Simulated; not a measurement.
# Settings and their price: amorphous SiO1.8 (140 atoms)

Density of this cell: 2.10 g/cm³. The cell holds 140 atoms: 50 Si and 90 O. Cell: a = 13.095 Å, b = 13.095 Å, c = 13.095 Å, α = 90.0°, β = 90.0°, γ = 90.0°. 140 atoms (50 Si, 90 O) placed at random at 2.1 g/cm³, melted at 5000 K for 10 ps at fixed volume with the Tersoff Si-O potential (Munetoh et al., Comput. Mater. Sci. 39, 334 (2007)). Quenched from 3800 K to 300 K at 100 K/ps and fixed volume, annealed at 2000 K for 20 ps, held 5 ps.

Geometry: as in the input.

Reference run: Kohn-Sham DFT, PBE, PAW (set soft_2), plane waves, cutoff 420 eV, Γ point, gaussian smearing of 0.05 eV.

- r.m.s. force component: 1.824 eV/Å
- pressure: 1.557 GPa
- spacing of highest filled and lowest empty level: 0.1224 eV
- SCF cycles: 20
- time: 21 s on 8 threads of Intel Xeon Platinum 8488C (Sapphire Rapids), shared host

**Question.** The same geometry is run again with each of these changes. How far do the results move, and how long does each run take?
- functional LDA
- functional RPBE
- k-mesh 2×2×2

Differences are against the plane-wave reference (Kohn-Sham DFT, PBE, PAW (set soft_2), plane waves), whose r.m.s. force component is 1.82 eV/Å. Energies are set beside the reference only for runs with its functional, potentials and electron count. Times are for 8 threads of Intel Xeon Platinum 8488C (Sapphire Rapids), shared host. The reference's time includes ELF and grids, which some other runs skip.

```tsv
run	Δ force, r.m.s. (meV/Å)	share of r.m.s. force (%)	Δ energy (meV/atom)	Δ pressure (GPa)	cycles	time	host memory (GiB)
reference	-	-	-	-	20	21 s	3.2
functional LDA	177	9.70	-	-5.58	18	20 s	3.0
functional RPBE	74.1	4.06	-	2.43	21	21 s	3.2
k-mesh 2×2×2	43.9	2.41	-1.07	-0.0089	26	3.4 min	12
```

Among the changes of functional, dispersion, potentials or spin set against this reference, functional LDA moves the forces most, by 177 meV/Å r.m.s. (9.7 %). The setting k-mesh 2×2×2 changes forces by 44 meV/Å r.m.s. The tighter setting k-mesh 2×2×2 moves forces by 2.4 %, so the reference isn't converged in that respect. 

[Logs are printed without paths, hosts, clocks, repeated set-up lines and the standing remarks that a program may print on its own settings, such as how far it seeks lower states.]

[Hosts, paths, dates, database ids (printed as entryN), source tags and the programs' standing remarks are cut or masked in the printed files.]
